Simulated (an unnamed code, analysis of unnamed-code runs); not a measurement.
**monolayer CdBr2 with O_Br**

We look for the structure, spin, formation energy and gap states of neutral O_Br in monolayer CdBr2. Model: a cell of 27 host atoms with 1 Br taken out and 1 O put in.

Program: the unnamed code. Level of theory: plane-wave PAW DFT, PBE; supercells relaxed in a periodic cell with vacuum, the primitive cell and the final single points with the Coulomb interaction cut along the normal. Results are calculated unless marked as measured.

This is a report of a sequence of runs, with most program output left out.

The database entry behind the starting cell has ideal inner coordinates that were not refined, so it need not match the best structure at ambient conditions.

### Step 1. Set-up

The cell holds 27 atoms: 9 Cd, 17 Br and 1 O. Cell: a = 12.183 Å, b = 12.183 Å, c = 33.000 Å, α = 90.0°, β = 90.0°, γ = 120.0°. It derives from CdBr2 (CdBr2 monolayer (from R-3m)), repeated 3×3×1. Vacuum lies along c. Nearest the centre at fractional (0.444, 0.556, 0.548): O15 at 0.00 Å, Cd4 at 2.82 Å, Cd16 at 2.82 Å, Cd13 at 2.82 Å, Br17 at 3.92 Å, Br14 at 3.92 Å, Br26 at 3.92 Å, Br6 at 4.06 Å.

Coordinates:

```xyz
27
Lattice="12.1830 0.0000 0.0000 -6.0915 10.5508 0.0000 0.0000 0.0000 33.0000" Properties=species:S:1:pos:R:3
Cd    2.0305    1.1723   16.5000
Br    0.0000    0.0000   14.9321
Br    0.0000    2.3446   18.0679
Cd    0.0000    4.6892   16.5000
Br   -2.0305    3.5169   14.9321
Br   -2.0305    5.8616   18.0679
Cd   -2.0305    8.2062   16.5000
Br   -4.0610    7.0339   14.9321
Br   -4.0610    9.3785   18.0679
Cd    6.0915    1.1723   16.5000
Br    4.0610    0.0000   14.9321
Br    4.0610    2.3446   18.0679
Cd    4.0610    4.6892   16.5000
Br    2.0305    3.5169   14.9321
O     2.0305    5.8616   18.0679
Cd    2.0305    8.2062   16.5000
Br    0.0000    7.0339   14.9321
Br    0.0000    9.3785   18.0679
Cd   10.1525    1.1723   16.5000
Br    8.1220    0.0000   14.9321
Br    8.1220    2.3446   18.0679
Cd    8.1220    4.6892   16.5000
Br    6.0915    3.5169   14.9321
Br    6.0915    5.8616   18.0679
Cd    6.0915    8.2062   16.5000
Br    4.0610    7.0339   14.9321
Br    4.0610    9.3785   18.0679
```

The cell's shortest repeat is 12.2 Å.

### Step 2. The perfect sheet

One layer is cut from the bulk crystal and relaxed, atoms and in-plane cell, with the Coulomb interaction cut along the normal so that the layer doesn't feel its images.

File cell/input.yaml:

```yaml
crystal:
  lattice:
    - [3.95, 0.0, 0.0]
    - [-1.975, 3.4208, 0.0]
    - [0.0, 0.0, 27.111667]
  atoms:
    - { symbol: Cd, position: [0.6666667, 0.3333333, 0.5] }
    - { symbol: Br, position: [0.0, 0.0, 0.4426139] }
    - { symbol: Br, position: [0.3333333, 0.6666667, 0.5573861] }
  periodic: [true, true, false]
basis:
  ecutwfc: 420
  xc_grid: 2
hamiltonian:
  xc: pbe
kpoints:
  mp_grid: { grid: [10, 10, 1] }
scf:
  occupations: { method: fermi_dirac, width: 0.02 }
  max_iter: 80
relax:
  f_tol: 0.005
  max_steps: 60
  cell: {}
output:
  forces: true
checkpoint:
  write: "../cell.run"
  compress: false
  write_wavefunctions: false
  write_every: 100000
```

Command:

```bash
$ dft run input.yaml --threads 4 --pin off --max-ram 10362MiB --backend cpu --events-out ev --progress --plain --runs-dir out
```

Elapsed: 9.9 s, on 4 threads of Arm Neoverse V1, shared host; peak memory 0.72 GiB; 37 s of CPU time.

The in-plane vectors went from 3.950 and 3.950 Å, as in the bulk, to 4.061 and 4.061 Å; the layer is 3.14 Å thick between its outer atoms.

### Step 3. Does the sheet stay flat and symmetric?

The defect-free supercell is relaxed from atoms displaced by 0.08 Å at random. A buckling or a charge-density wave of the sheet itself would otherwise be counted to the defect.

File pristine.relax/input.yaml:

```yaml
crystal:
  lattice:
    - [12.1830193959, 0.0, 0.0]
    - [-6.0915096979, 10.5508042916, 0.0]
    - [0.0, 0.0, 15.0]
  atoms:
    - { symbol: Cd, position: [0.2222222222, 0.1111111111, 0.5] }
    - { symbol: Br, position: [0.0, 0.0, 0.3954755577] }
    - { symbol: Br, position: [0.1111111111, 0.2222222222, 0.6045244423] }
    - { symbol: Cd, position: [0.2222222222, 0.4444444444, 0.5] }
[... 17 atom lines left out ...]
    - { symbol: Cd, position: [0.8888888889, 0.4444444444, 0.5] }
    - { symbol: Br, position: [0.6666666667, 0.3333333333, 0.3954755577] }
    - { symbol: Br, position: [0.7777777778, 0.5555555556, 0.6045244423] }
    - { symbol: Cd, position: [0.8888888889, 0.7777777778, 0.5] }
    - { symbol: Br, position: [0.6666666667, 0.6666666667, 0.3954755577] }
    - { symbol: Br, position: [0.7777777778, 0.8888888889, 0.6045244423] }
basis:
  ecutwfc: 420
  xc_grid: 2
hamiltonian:
  xc: pbe
kpoints:
  mp_grid: { grid: [2, 2, 1] }
scf:
  occupations: { method: fermi_dirac, width: 0.01 }
  max_iter: 80
output:
  forces: true
relax:
  f_tol: 0.015
  max_steps: 100
  random_displacement: { amplitude: 0.08, seed: 9543 }
```

The job ended after 72 s (4 threads; peak memory 5.7 GiB).

A first try of the k-points missed the dense mesh's energy by 23 meV an atom, so the mesh was refined. At a 2×2×1 Γ-centred mesh the symmetric supercell lies within 1 meV an atom of the primitive cell's dense mesh.

It returns to the energy of the symmetric cell, so the symmetric sheet is kept as the host.

### Step 4. Band edges against the vacuum level

With the interaction cut along the normal, the potential far from the sheet is the zero of energy, so band edges and defect states of different cells share one scale, as long as a cell has no dipole along the normal.

File host/input.yaml:

```yaml
crystal:
  lattice:
    - [4.0610064653, 0.0, 0.0]
    - [-2.0305032326, 3.5169347639, 0.0]
    - [0.0, 0.0, 33.0]
  atoms:
    - { symbol: Cd, position: [0.6666666667, 0.3333333333, 0.5] }
    - { symbol: Br, position: [0.0, 0.0, 0.4524888899] }
    - { symbol: Br, position: [0.3333333333, 0.6666666667, 0.5475111101] }
  periodic: [true, true, false]
basis:
  ecutwfc: 420
  xc_grid: 2
hamiltonian:
  xc: pbe
kpoints:
  mp_grid: { grid: [6, 6, 1] }
  band_path: { path: [VBM, CBM], npoints: 1 }
scf:
  occupations: { method: fixed }
  max_iter: 80
output:
  forces: true
  eigenvalues: true
  write_potential: true
  volumetric_format: npy
```

The job ended after 3.2 s (4 threads; peak memory 0.69 GiB; 11 s of CPU time).

The band edges were searched for over the zone, on the density of this mesh. The valence top lies 7.30 eV and the conduction bottom 4.06 eV below the vacuum level: a gap of 3.24 eV.

### Step 5. Relaxing the neutral defect

Atoms start from random displacements, so no symmetry is imposed. The relaxation runs in a plain periodic cell, 17 Å high against 33 Å with the cut-off, with 14 Å between the perfect sheet and its image; that is cheaper, but a defect with a dipole feels the field of its images there. The electron count is odd, and the moment is held at 1 μB.

File q0_M1.relax/input.yaml:

```yaml
crystal:
  lattice:
    - [12.1830194, 0.0, 0.0]
    - [-6.0915097, 10.55080429, 0.0]
    - [0.0, 0.0, 17.0]
  atoms:
    - { symbol: Cd, position: [0.22222222, 0.11111111, 0.5] }
    - { symbol: Br, position: [0.0, 0.0, 0.40777255] }
    - { symbol: Br, position: [0.11111111, 0.22222222, 0.59222745] }
    - { symbol: Cd, position: [0.22222222, 0.44444444, 0.5] }
    - { symbol: Br, position: [0.0, 0.33333333, 0.40777255] }
    - { symbol: Br, position: [0.11111111, 0.55555556, 0.59222745] }
    - { symbol: Cd, position: [0.22222222, 0.77777778, 0.5] }
    - { symbol: Br, position: [0.0, 0.66666667, 0.40777255] }
[... 15 atom lines left out ...]
    - { symbol: Br, position: [0.77777778, 0.55555556, 0.59222745] }
    - { symbol: Cd, position: [0.88888889, 0.77777778, 0.5] }
    - { symbol: Br, position: [0.66666667, 0.66666667, 0.40777255] }
    - { symbol: Br, position: [0.77777778, 0.88888889, 0.59222745] }
basis:
  ecutwfc: 420
  xc_grid: 2
hamiltonian:
  xc: pbe
kpoints:
  mp_grid: { grid: [2, 2, 1] }
magnetization:
  spin_polarized: true
  initial_magnetization: 1
  spin_locking: { lock_magnetization: hard }
scf:
  occupations: { method: fixed }
  max_iter: 80
output:
  forces: true
relax:
  f_tol: 0.02
  max_steps: 80
  random_displacement: { amplitude: 0.08, seed: 9493 }
```

It took 8.6 min on 4 threads; peak memory 7.2 GiB; 34 min of CPU time.

In the next tables energies count from the displaced start, and moves from the positions in the input.

Relaxation path:

```csv
step,energy less that of the first step (eV),largest force component (eV/Å)
1,0.0000,1.8270
2,-0.6714,1.7513
3,-1.1420,1.3645
4,-1.4487,0.7383
5,-1.5734,0.1409
6,-1.5949,0.0777
7,-1.6021,0.0098
```

The atoms that moved most (Å, from the sites as typed, ahead of the random displacement, the mean shift of all atoms taken out):

| atom | dx | dy | dz | length |
| --- | --- | --- | --- | --- |
| O15 | 0.001 | 0.001 | -0.923 | 0.923 |
| Cd4 | 0.106 | 0.059 | -0.001 | 0.121 |
| Cd13 | -0.105 | 0.058 | 0.000 | 0.120 |
| Cd16 | 0.000 | -0.118 | 0.005 | 0.118 |
| Br14 | 0.001 | -0.060 | -0.057 | 0.083 |
| Br20 | -0.001 | -0.014 | 0.079 | 0.080 |
| Br3 | 0.032 | 0.066 | 0.027 | 0.078 |
| Br23 | -0.013 | 0.007 | 0.077 | 0.078 |

Final coordinates:

```xyz
27
Lattice="12.1830 0.0000 0.0000 -6.0915 10.5508 0.0000 0.0000 0.0000 17.0000" Properties=species:S:1:pos:R:3
Cd    2.0369    1.1806    8.5617
Br   -0.0011    0.0093    7.0113
Br    0.0385    2.4166   10.1028
Cd    0.1118    4.7541    8.5067
Br   -2.0126    3.5319    7.0160
Br   -1.9511    5.8644   10.1026
Cd   -2.0194    8.2093    8.5618
Br   -4.0550    7.0337    7.0103
Br   -4.0546    9.3845   10.1301
Cd    6.1042    1.1834    8.5692
Br    4.0740    0.0070    7.0105
Br    4.0343    2.4141   10.1030
Cd    3.9621    4.7532    8.5074
Br    2.0373    3.4631    6.8823
O     2.0377    5.8688    9.1528
Cd    2.0372    8.0946    8.5129
Br   -0.0395    7.0685    6.8863
Br    0.0447    9.3262   10.1051
Cd   10.1513    1.1838    8.5666
Br    8.1275   -0.0081    7.0188
Br    8.1291    2.3519   10.1512
Cd    8.1274    4.6878    8.5671
Br    6.0843    3.5296    7.0166
Br    6.0261    5.8621   10.1019
Cd    6.0929    8.2093    8.5622
Br    4.1138    7.0677    6.8859
Br    4.0279    9.3256   10.1044
```

Neighbours of the ideal centre at the end:

| atom | distance (Å) |
| --- | --- |
| O15 | 0.915 |
| Cd4 | 2.710 |
| Cd13 | 2.719 |
| Cd16 | 2.721 |
| Br3 | 3.980 |
| Br6 | 3.982 |
| Br17 | 3.983 |
| Br14 | 3.987 |
| Br12 | 3.988 |
| Br26 | 3.990 |
| Br18 | 3.994 |
| Br24 | 3.996 |
| Br27 | 3.999 |

With the common shift of the atoms taken out, the largest displacement is 0.92 Å, and the sheet with its defect is 0.13 Å thicker than the perfect one.

### Step 6. Energies and states on the vacuum scale

Single points with the cut-off give energies without the images along the normal, and levels against the vacuum; the images in the plane remain.

The cell differs from the one that the last finished run ended in (c 17.000 → 33.000 Å).

File q0_M1.point.pbe/input.yaml:

```yaml
crystal:
  lattice:
    - [12.1830194, 0.0, 0.0]
    - [-6.0915097, 10.55080429, 0.0]
    - [0.0, 0.0, 33.0]
  atoms:
    - { symbol: Cd, position: [0.22314038, 0.11189443, 0.50187044] }
    - { symbol: Br, position: [0.00035466, 0.00088213, 0.45488653] }
    - { symbol: Br, position: [0.11768462, 0.22904293, 0.54856975] }
    - { symbol: Cd, position: [0.23447474, 0.45058918, 0.50020419] }
[... 1 atom line left out ...]
    - { symbol: Br, position: [0.11776592, 0.55582396, 0.5485627] }
[... 6 atom lines left out ...]
    - { symbol: Cd, position: [0.55047273, 0.45050738, 0.5002242] }
[... 1 atom line left out ...]
    - { symbol: O, position: [0.44537769, 0.55623795, 0.51978266] }
    - { symbol: Cd, position: [0.55081663, 0.76720486, 0.50039193] }
[... 10 atom lines left out ...]
    - { symbol: Br, position: [0.77255394, 0.883875, 0.54861841] }
  periodic: [true, true, false]
basis:
  ecutwfc: 420
  xc_grid: 2
hamiltonian:
  xc: pbe
kpoints:
  mp_grid: { grid: [2, 2, 1] }
magnetization:
  spin_polarized: true
  initial_magnetization: 1
  spin_locking: { lock_magnetization: hard }
scf:
  occupations: { method: fixed }
  max_iter: 80
output:
  forces: true
  eigenvalues: true
  eigenstates: { localisation: true }
  populations: true
  band_densities: [{ bands: [v1, v1] }, { bands: [c1, c1] }]
  dos: { e_range: [-4, 4], de: 0.05, method: smearing }
  write_density: true
  write_potential: true
  volumetric_format: npy
checkpoint:
  write: "../q0_M1.point.pbe.run"
  compress: false
  write_wavefunctions: false
  write_every: 100000
```

The job ended after 6.3 min (4 threads; peak memory 8 GiB; 24 min of CPU time).

With the cut-off the largest force on the relaxed structure is 0.010 eV/Å, so the structure stays at rest.

From eigenstates.tsv, first k-point; energies on the run's zero. The participation number counts the atoms that a state is spread over, of 27; bands count from 0.

```
spin  band  energy (eV)  occupation  participation  largest share on  share
down   146       -7.346        1.00           13.4               Br8   0.15
down   147       -7.303        1.00           13.7               Br5   0.10
down   148       -7.292        1.00           16.8              Br26   0.11
down   149       -7.291        1.00           16.7              Br14   0.11
down   150       -7.277        1.00            9.8              Br20   0.18
down   151       -7.276        1.00            9.6               O15   0.18
down   152       -6.850        0.00            1.6               O15   0.79
down   153       -4.093        0.00           25.9              Cd13   0.05
down   154       -3.290        0.00           17.9              Cd25   0.09
down   155       -3.268        0.00           18.4              Cd10   0.13
down   156       -3.265        0.00           14.4              Cd10   0.17
  up   147       -7.356        1.00           14.8              Br26   0.11
  up   148       -7.351        1.00           15.1               Br2   0.12
  up   149       -7.351        1.00           15.1               Br8   0.13
  up   150       -7.305        1.00           15.9              Br26   0.10
  up   151       -7.304        1.00           11.7              Br24   0.14
  up   152       -7.303        1.00           11.9               Br6   0.15
  up   153       -4.112        0.00           25.7              Cd13   0.05
  up   154       -3.314        0.00           19.5               Cd4   0.09
  up   155       -3.276        0.00           18.8              Cd10   0.10
  up   156       -3.266        0.00           13.4              Cd10   0.19
  up   157       -3.265        0.00           12.4              Cd22   0.17
```

Under PBE at the first k-point of a 2×2×1 Γ-centred mesh, the highest filled state is spin down, spread over 10 of 27 atoms, and the lowest empty one, 0.43 eV above it, is spin down, spread over 2 of 27 atoms.

Valence electrons by atom (Löwdin), nearest atoms first, with the excess over far atoms of the same element, which can also hold differences between inequivalent host sites (the log counts sites from 0):

```csv
atom,distance from the centre (Å),electrons,excess
O15,0.92,6.746,-
Cd4,2.71,18.706,-0.041
Cd13,2.72,18.706,-0.041
Cd16,2.72,18.706,-0.041
Br3,3.98,7.532,0.005
Br6,3.98,7.532,0.005
Br17,3.98,7.507,-0.020
Br14,3.99,7.508,-0.019
```

The largest moments in the atoms' spheres: O15 0.77, Br26 0.04, Br17 0.04, Br14 0.04, Cd16 0.00, Cd13 0.00 μB.

Spin density in the ca plane at fractional y = 0.556, through the centre, with atoms of Br and O within 0.45 Å of it.

Values in units of 1e-1 e/Å³, 13 rows by 16 columns, each cell a mean:
```
0.0 0.0 0.0 0.0 0.0 0.0 0.0 0.0 0.0 0.0 0.0 0.0 0.0 0.0 0.0 0.0
0.0 0.0 0.0 0.0 0.0 0.0 0.0 0.0 0.0 0.0 0.0 0.0 0.0 0.0 0.0 0.0
0.0 0.0 0.0 0.0 0.0 0.0 0.0 0.0 0.0 0.0 0.0 0.0 0.0 0.0 0.0 0.0
0.0 0.0 0.0 0.0 0.0 0.0 0.0 0.0 0.0 0.0 0.0 0.0 0.0 0.0 0.0 0.0
0.0 0.0 0.0 0.0 0.0 0.0 0.0 0.0 0.0 0.0 0.0 0.0 0.0 0.0 0.0 0.0
0.0 0.0 0.0 0.0 0.0 0.0 0.0 0.0 0.0 0.0 0.0 0.0 0.0 0.0 0.0 0.0
0.0 0.0 0.0 0.0 0.0 0.0 1.7 2.7 0.3 0.0 0.0 0.0 0.0 0.0 0.0 0.0
0.0 0.0 0.0 0.0 0.0 0.0 3.1 5.3 0.4 0.0 0.0 0.0 0.0 0.0 0.0 0.0
0.0 0.0 0.0 0.0 0.0 0.0 0.0 0.0 0.0 0.0 0.0 0.0 0.0 0.0 0.0 0.0
0.0 0.0 0.0 0.0 0.0 0.0 0.0 0.0 0.0 0.0 0.0 0.0 0.0 0.0 0.0 0.0
0.0 0.0 0.0 0.0 0.0 0.0 0.0 0.0 0.0 0.0 0.0 0.0 0.0 0.0 0.0 0.0
0.0 0.0 0.0 0.0 0.0 0.0 0.0 0.0 0.0 0.0 0.0 0.0 0.0 0.0 0.0 0.0
0.0 0.0 0.0 0.0 0.0 0.0 0.0 0.0 0.0 0.0 0.0 0.0 0.0 0.0 0.0 0.0
```
Columns run along c (16.0 Å, from fractional 0.31 to 0.79 of the cell), rows up along a (12.2 Å). Atoms in or near the plane, at fractional coordinates: Br at (0.55, 0.12), O at (0.52, 0.45), Br at (0.55, 0.77).

Valence density in the ca plane at fractional y = 0.556, through the centre, with atoms of Br and O within 0.45 Å of it. It is the smooth field of the valence electrons, not physical close to the nuclei.

Ten steps, logarithmic in the rise over the least value, from '0' (0.0 e/Å³) to '9' (5.3 e/Å³), each cell a mean:
```
00000000001233433332211100000000000000000000
00000000001234443333211100000000000000000000
00000000000123332222233221000000000000000000
00000000000011111123455542100000000000000000
00000000000000000124665664200000000000000000
00000000000000000124664664210000000000000000
00000000000011111124566653200000000000000000
00000000000122222223344432000000000000000000
00000000001233333333222110000000000000000000
00000000001233433443210000000000000000000000
00000000000122222333210000000000000000000000
00000000000011112346542000000000000000000000
00000000000000011479973100000000000000000000
00000000000000001479973100000000000000000000
00000000000001111357752000000000000000000000
00000000000122222333321000000000000000000000
00000000001233333333210000000000000000000000
00000000001234433333211100000000000000000000
00000000000123322222334321000000000000000000
00000000000011111123566653100000000000000000
00000000000000000124665664200000000000000000
00000000000000000124665664200000000000000000
00000000000001111123566653100000000000000000
00000000000122222222333321000000000000000000
```
Columns run along c (16.0 Å, from fractional 0.31 to 0.79 of the cell), rows up along a (12.2 Å). Atoms in or near the plane, at fractional coordinates: Br at (0.55, 0.12), O at (0.52, 0.45), Br at (0.55, 0.77).

Electrostatic potential energy in the ca plane at fractional y = 0.556, through the centre, with atoms of Br and O within 0.45 Å of it. With pseudopotentials it is smooth inside the atoms' cores, unlike the true potential.

Ten even steps from '0' (-25 eV) to '9' (0 eV), each cell a mean:
```
99999999999988777767889999999999999999999999
99999999999987777667889999999999999999999999
99999999999998888778888899999999999999999999
99999999999999999888743478999999999999999999
99999999999999999987200017999999999999999999
99999999999999999986100006999999999999999999
99999999999999999987400048999999999999999999
99999999999999888888776789999999999999999999
99999999999988887667889999999999999999999999
99999999999988777656789999999999999999999999
99999999999998887777899999999999999999999999
99999999999999998876689999999999999999999999
99999999999999999720038999999999999999999999
99999999999999999710018999999999999999999999
99999999999999998864479999999999999999999999
99999999999999888778899999999999999999999999
99999999999988877666889999999999999999999999
99999999999987777667889999999999999999999999
99999999999998888778877889999999999999999999
99999999999999999888521258999999999999999999
99999999999999999986100016999999999999999999
99999999999999999986100016999999999999999999
99999999999999999988621258999999999999999999
99999999999999888888887899999999999999999999
```
Columns run along c (16.0 Å, from fractional 0.31 to 0.79 of the cell; values clipped at the 3rd and 97th percentile), rows up along a (12.2 Å). Atoms in or near the plane, at fractional coordinates: Br at (0.55, 0.12), O at (0.52, 0.45), Br at (0.55, 0.77).

Formation energy from total energies, with Br (solid Br2 (Cmce)) and O (O2 molecule) as references:

```
total moment (μB)  formation energy (eV)
                1                   1.61
```

At the limits that the elements set: 1.61 eV (Br-rich) and 0.29 eV (Cd-rich); other compounds of these elements are not counted.

Levels in the gap that spread over about a quarter of the atoms at most (wider ones, and those within about 0.1 eV of an edge, are left out):

```csv
spin,occupation,above the perfect sheet's valence top (eV),atoms it spreads over
down,0.00,0.45,1.6
```

### Step 7. Results

```yaml
valence_top_of_the_perfect_sheet_below_vacuum: 7.30 eV
gap_of_the_perfect_sheet_pbe: 3.24 eV
largest_displacement_common_shift_taken_out: 0.92 Å
atoms_nearest_to_the_centre: O 0.92, Cd 2.71, Cd 2.72, Cd 2.72, Br 3.98, Br 3.98, Br 3.98, Br 3.99, Br 3.99, Br 3.99, Br 3.99, Br 4.00, Br 4.00 Å
formation_energy_elements_as_references_pbe: 1.61 eV
moment_of_the_lowest_state_among_those_obtained: 1 μB
levels_over_0p1_ev_inside_the_gap_on_about_a_quarter_of_the_atoms_or_fewer: 1
```

**Reading.** Under PBE the neutral defect costs 1.61 eV against the perfect sheet and the elements' reference phases, with the moment held at 1 μB, the only one obtained. 1 localised Kohn–Sham level lies inside the gap, counting those on about a quarter of the atoms or fewer and clear of the band edges; the lowest empty one is 2.79 eV below the conduction bottom. Not obtained: single point, charge 0, HSE06 at 1 μB (time limit). Keep in mind: the images lie 12.2 Å apart in the plane; semilocal functionals make the gap too small and spread bound carriers; Kohn–Sham levels are not transition levels, and excitons, strong in sheets, are left out; the binding of the gas molecule that sets a chemical potential is uncorrected; a free-standing sheet, no substrate.

[Logs are printed without paths, hosts, clocks, repeated set-up lines and the standing remarks that a program may print on its own settings, such as how far it seeks lower states.]

[Hosts, paths, dates, database ids (printed as entryN), source tags and the programs' standing remarks are cut or masked in the printed files.]

[Maps of the electrostatic potential energy from the unnamed code leave out the sawtooth potential of an applied field or a dipole correction, so their vacuum need not be flat.]
